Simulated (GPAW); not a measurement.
An input for GPAW 26.7.0 (WO3 (Pm-3m)):

```python
import json
import numpy as np
from gpaw.mpi import world
from gpaw.response.g0w0 import G0W0

gw = G0W0('full.gpw',
    filename='gw',
    kpts=[0, 9],
    bands=(14, 18),
    ecut=60,
    nbands=58,
    integrate_gamma='WS',
    ppa=True,
    xc='rALDA',
    fxc_mode='GWG')
gw.calculate()
res = {mode: {k: v for k, v in r.items() if k != 'sigma_eskwn'}
       for mode, r in gw.all_results.items()}

if world.rank == 0:
    with open('result.json', 'w') as f:
        json.dump(res, f, default=lambda x: x.tolist())
```

```sh
mpirun -n 4 gpaw python run.py
```

The stored states that it reads are on a 4×4×4 mesh. The structure is cubic, space group Pm-3m (No. 221). Conventional cell: a = 3.806 Å, b = 3.806 Å, c = 3.806 Å, α = 90.00°, β = 90.00°, γ = 90.00°. Nearest to W lie 6 O at 1.90 Å. Nearest to O lie 2 W at 1.90 Å. Farther neighbours and most contacts between anions are not listed.

**Question.** Estimate wall time and host memory on 4 MPI ranks of Arm Neoverse V1, shared host.

It took 40 s; on shared hardware allow 20 s to 81 s. Peak host memory was 1.6 GiB.

The screening grows as filled bands × empty bands × pairs of k points, times the square of the screening basis for the matrix.

[Paths, hosts, dates, memory and timing lines, banners, echoed tables and standing remarks are left out of the program output.]

[Logs are printed without paths, hosts, clocks, repeated set-up lines and the standing remarks that a program may print on its own settings, such as how far it seeks lower states.]

[Runs of the session that timed out or met a known fault of the program may be left out.]

[Hosts, paths, dates, database ids (printed as entryN), source tags and the programs' standing remarks are cut or masked in the printed files.]
